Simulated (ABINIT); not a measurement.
# Quasiparticle gap of WSe2 (P6_3/mmc) in ABINIT, part 3 of 3

How does a plane-wave GW calculation on WSe2 (P6_3/mmc) run from the first input to the gap?

ABINIT 10.8.3; PBE and many-body steps on it, plane waves. Known limits of the many-body steps: not at the basis limit; no spin-orbit coupling; coarse k mesh.

So far. Step 4 (Empty states on the mesh, 3×3×1 mesh, 682 bands): On this mesh the gap is 1.330 eV. The earlier step found 0.978 eV, so this mesh misses an edge. Step 5 (Screening, 3×3×1 mesh, 620 bands, screening to 201.4 eV): Local fields lower ε∞ by 11 %. On a Γ-centred mesh this coarse the value itself is usually too large, while a short band sum pulls it down.

The database entry behind the starting cell differs from later determinations by our own check (a about 0.2 % long), so it need not match the best structure at ambient conditions.

### 6. Self-energy, 3×3×1 mesh, 620 bands, screening to 201.4 eV

The self-energy is evaluated for the states that the input lists, and the levels follow from it, in one-shot runs by the linearised quasiparticle equation.

This step: G0W0 on PBE, plane waves, norm-conserving pseudopotentials.

run.abi

```
acell 3*1.0 Angstrom
rprim 
  3.290000000028 -0.000000000007 0.000000000000
  -1.645000000008 2.849223578479 0.000000000000
  0.000000000000 0.000000000000 12.970000000000
ntypat 2
znucl 74 34
natom 6
typat 1 1 2 2 2 2
xred 
  0.333333333333 0.666666666667 0.250000000000
  0.666666666667 0.333333333333 0.750000000000
  0.333333333333 0.666666666667 0.621000000000
  0.666666666667 0.333333333333 0.121000000000
  0.333333333333 0.666666666667 0.879000000000
  0.666666666667 0.333333333333 0.379000000000
pp_dirpath "pseudos"
pseudos "W.upf, Se.upf"
ecut 58
ngkpt 3 3 1
nshiftk 1
shiftk 0 0 0
kptopt 1
chksymbreak 0
istwfk *1
occopt 1
irdwfk 1
optdriver 4
nband 620
gwcalctyp 0
ecutsigx 58
symsigma 1
nkptgw 2
kptgw 
  0.0000000000 0.0000000000 0.0000000000
  0.3333333333 0.3333333333 0.0000000000
bdgw 
  61 64
  61 64
ecuteps 7.4
irdscr 1
ppmodel 1
indata_prefix "in"
outdata_prefix "out"
tmpdata_prefix "tmp"
```

The run is started by

```
$ OMP_NUM_THREADS=1 mpirun -n 4 abinit run.abi > log
```

Numbers of over 12 decimals in the logs are rounded to 6 here.

What it wrote:

```text
.Version 10.8.3 of ABINIT. v10.8.2 released Aug 2026.

 Symmetries : space group P6_3/m m c (#194); Bravais hP (primitive hexag.)
[... echo of the input left out ...]
== DATASET  1 ==================================================================
-   mpi_nproc: 4, omp_nthreads: 1 (-1 if OMP is not activated)

--- !DatasetInfo
iteration_state: {dtset: 1, }
dimensions: {natom: 6, nkpt: 3, mband: 620, nsppol: 1, nspinor: 1, nspden: 1, mpw: 17365, }
cutoff_energies: {ecut:  58.0, pawecutdg:  -1.0, }
electrons: {nelect:   1.24000000E+02, charge:   0.00000000E+00, occopt:   1.00000000E+00, tsmear:   1.00000000E-02, }

 SIGMA: Calculation of the GW corrections

 Based on a program developped by R.W. Godby, V. Olevano, G. Onida, and L. Reining.
 Incorporated in ABINIT by V. Olevano, G.-M. Rignanese, and M. Torrent.
.Using double precision arithmetic ; gwpc =  8

[... cell and pseudopotentials left out ...]
--------------------------------------------------------------------------------

 ==== K-mesh for the wavefunctions ====
 Number of points in the irreducible wedge :     3
[... list of points left out ...]
 Together with 24 symmetry operations and time-reversal symmetry
 yields     9 points in the full Brillouin Zone.

 ==== Q-mesh for screening function ====
 Number of points in the irreducible wedge :     3
[... list of points left out ...]
 Together with 24 symmetry operations and time-reversal symmetry
 yields     9 points in the full Brillouin Zone.

 vcoul_init : cutoff-mode = AUXILIARY_FUNCTION
 q-points for optical limit:   1
     1)      0.000010    0.000020    0.000030
 setmesh: FFT mesh size selected  =    40x   40x  180
          total number of points  =       288000

 Number of electrons calculated from density =  124.0000; Expected =  124.0000
 average of density, n =  0.151134
 r_s =    1.1646
 omega_plasma =   37.5005 [eV]

 === KS Band Gaps ===
  >>>> For spin  1
   Minimum direct gap =   1.5238 [eV], located at k-point      :   0.3333  0.3333  0.0000
   Fundamental gap    =   1.3302 [eV], Top of valence bands at :   0.0000  0.0000  0.0000
                                       Bottom of conduction at :   0.3333  0.3333  0.0000
 SIGMA fundamental parameters:
 PLASMON POLE MODEL  1
 number of plane-waves for SigmaX                17365
 number of plane-waves for SigmaC and W            775
 number of plane-waves for wavefunctions         17365
 number of bands                                   620
 number of independent spin polarizations            1
 number of spinorial components                      1
 number of k-points in IBZ                           3
 number of q-points in IBZ                           3
 number of symmetry operations                      24
 number of k-points in BZ                            9
 number of q-points in BZ                            9
 number of frequencies for dSigma/dE                 9
 frequency step for dSigma/dE [eV]                0.25
 number of omega for Sigma on real axis              0
 max omega for Sigma on real axis  [eV]           0.00
 zcut for avoiding poles [eV]                     0.10

 EPSILON^-1 parameters (SCR file):
 dimension of the eps^-1 matrix on file            775
 dimension of the eps^-1 matrix used               775
 number of plane-waves for wavefunctions         17365
 number of bands                                   620
 number of q-points in IBZ                           3
 number of frequencies                               2
 number of real frequencies                          1
 number of imag frequencies                          1

 matrix elements of self-energy operator (all in [eV])

 Perturbative Calculation

--- !SelfEnergy_ee
iteration_state: {dtset: 1, }
kpoint     : [   0.000,    0.000,    0.000, ]
spin       : 1
KS_gap     :    2.641
QP_gap     :    3.116
Delta_QP_KS:    0.475
data: !SigmaeeData |
     Band     E0 <VxcDFT>   SigX SigC(E0)      Z dSigC/dE  Sig(E)    E-E0       E
       61   8.758 -14.826 -17.379   1.704   0.803  -0.245 -15.508  -0.682   8.076
       62   9.827 -16.046 -16.694   0.274   0.792  -0.262 -16.342  -0.297   9.530
       63  12.468 -15.994 -11.310  -4.461   0.798  -0.253 -15.816   0.178  12.646
       64  12.468 -15.994 -11.310  -4.461   0.798  -0.253 -15.816   0.178  12.646

--- !SelfEnergy_ee
iteration_state: {dtset: 1, }
kpoint     : [   0.333,    0.333,    0.000, ]
spin       : 1
KS_gap     :    1.524
QP_gap     :    2.092
Delta_QP_KS:    0.569
data: !SigmaeeData |
     Band     E0 <VxcDFT>   SigX SigC(E0)      Z dSigC/dE  Sig(E)    E-E0       E
       61   9.388 -14.952 -16.073   0.638   0.792  -0.262 -15.334  -0.382   9.005
       62   9.634 -15.594 -16.603   0.578   0.791  -0.264 -15.935  -0.341   9.293
       63  11.158 -16.260 -11.196  -4.775   0.787  -0.270 -16.032   0.228  11.385
       64  11.158 -16.260 -11.196  -4.775   0.787  -0.270 -16.032   0.228  11.385

== END DATASET(S) ==============================================================
================================================================================

 -outvars: echo values of variables after computation  --------
           etotal      0.0000000000E+00
            nband         620
             nkpt           3
          spgroup         194
 [... the other variables as echoed above ...]

 Calculation completed.
```

Elapsed: 2.2 min, on 4 MPI ranks of Arm Neoverse V1, shared host; peak memory 3.7 GiB; 9 min of CPU time.

Numbers from this step:

| Property | Result |
| --- | --- |
| G0W0 gap on the points computed | 1.855 eV |
| starting gap on the mesh | 1.330 eV |
| k of the valence top | 0, 0, 0 |
| k of the conduction bottom | 0.3333, 0.3333, 0 |
| Z at the valence top | 0.792 |
| Z at the conduction bottom | 0.787 |
| least direct G0W0 gap on the computed points | 2.092 eV |

The gap on the mesh goes from 1.33 eV to 1.86 eV, a correction of +0.52 eV. The start differs from the 0.98 eV found before because the two sample other k points.

Limits: finite bands, cutoff and mesh; no spin-orbit coupling; coarse k mesh. v1 is the top filled band, c1 the lowest empty one. The levels before and after the correction (eV, zero at the valence-band top of each column):

|  | conduction bottom | valence top |
| --- | --- | --- |
| Kohn-Sham | 1.33 | 0.00 |
| G0W0 | 1.85 | 0.00 |

|  | level | energy (eV) |
| --- | --- | --- |
| Kohn-Sham | Γ v2 | -1.070 |
| Kohn-Sham | Γ v1 | 0.000 |
| Kohn-Sham | Γ c1-c2 | 2.641 |
| Kohn-Sham | (0.333 0.333 0) v2 | -0.440 |
| Kohn-Sham | (0.333 0.333 0) v1 | -0.194 |
| Kohn-Sham | (0.333 0.333 0) c1-c2 | 1.330 |
| G0W0 | Γ v2 | -1.454 |
| G0W0 | Γ v1 | 0.000 |
| G0W0 | Γ c1-c2 | 3.116 |
| G0W0 | (0.333 0.333 0) v2 | -0.525 |
| G0W0 | (0.333 0.333 0) v1 | -0.237 |
| G0W0 | (0.333 0.333 0) c1-c2 | 1.855 |

### 7. Where the time went

Times are wall times on the hardware named with each run, good to a factor of about two.

| step | time | share | memory (GiB) |
| --- | --- | --- | --- |
| ground state | 5.3 min | 10 % | 0.85 |
| bands along the symmetry lines | 4.9 min | 9 % | 1.0 |
| empty states on the mesh | 28 min | 52 % | 1.4 |
| screening | 13 min | 24 % | 4.7 |
| self-energy | 2.2 min | 4 % | 3.7 |

### 8. Results

```json
{"PBE gap": "0.98 eV, indirect", "G0W0 gap on the mesh": "1.86 eV", "G0W0 gap over the zone (rigid shift)": "1.50 eV", "GW settings": "3×3×1 mesh, 620 bands, screening to 201.4 eV, Godby-Needs plasmon pole", "known limits": "not at the basis limit; no spin-orbit coupling; coarse k mesh"}
```

What this shows: G0W0 moves the gap on the mesh from 1.33 eV to 1.86 eV (+0.52 eV), with Z of 0.79 and 0.79 at the edges. The mesh misses the band edges by 0.35 eV in all; a rigid shift gives 1.50 eV for the zone. Local fields lower the RPA ε∞ on this mesh from 21.04 to 18.70; a Γ-centred mesh this coarse tends to raise both, most where the direct gap is narrow, while a short band sum lowers them. Only 2 of the mesh's irreducible points were corrected, so a valley elsewhere could overtake. The dearest step here is «empty states on the mesh». Bands and cutoff are finite, so the gap is not at the basis limit. The miss can reach some tenths of an eV and take either sign; the mesh is an error of its own. In the G0W0 run levels were corrected at 2 k points alone, so a gap called «on the mesh» is the least over those, and an edge elsewhere would be missed. A denser mesh or path gives a starting gap of 0.98 eV: the GW mesh misses a band edge, so its gaps are not the fundamental one. The 3×3×1 mesh is coarse for this cell, which bears on the long-range parts of exchange and screening. The many-body steps are scalar-relativistic: spin-orbit coupling is not in them.

[Paths, hosts, dates, memory and timing lines, banners, echoed tables and standing remarks are left out of the program output.]

[Logs are printed without paths, hosts, clocks, repeated set-up lines and the standing remarks that a program may print on its own settings, such as how far it seeks lower states.]

[Runs of the session that timed out or met a known fault of the program may be left out.]

[Hosts, paths, dates, database ids (printed as entryN), source tags and the programs' standing remarks are cut or masked in the printed files.]

[G0W0 gaps are taken among the corrected bands and points alone; a level outside them can change the order at an edge.]

[Where the unnamed code stands beside ABINIT at settings called matched, ABINIT's density can come from a denser mesh and the files from another edition; pairs whose starting gaps differed by over 0.03 eV were left out, so agreement reads better than it is.]
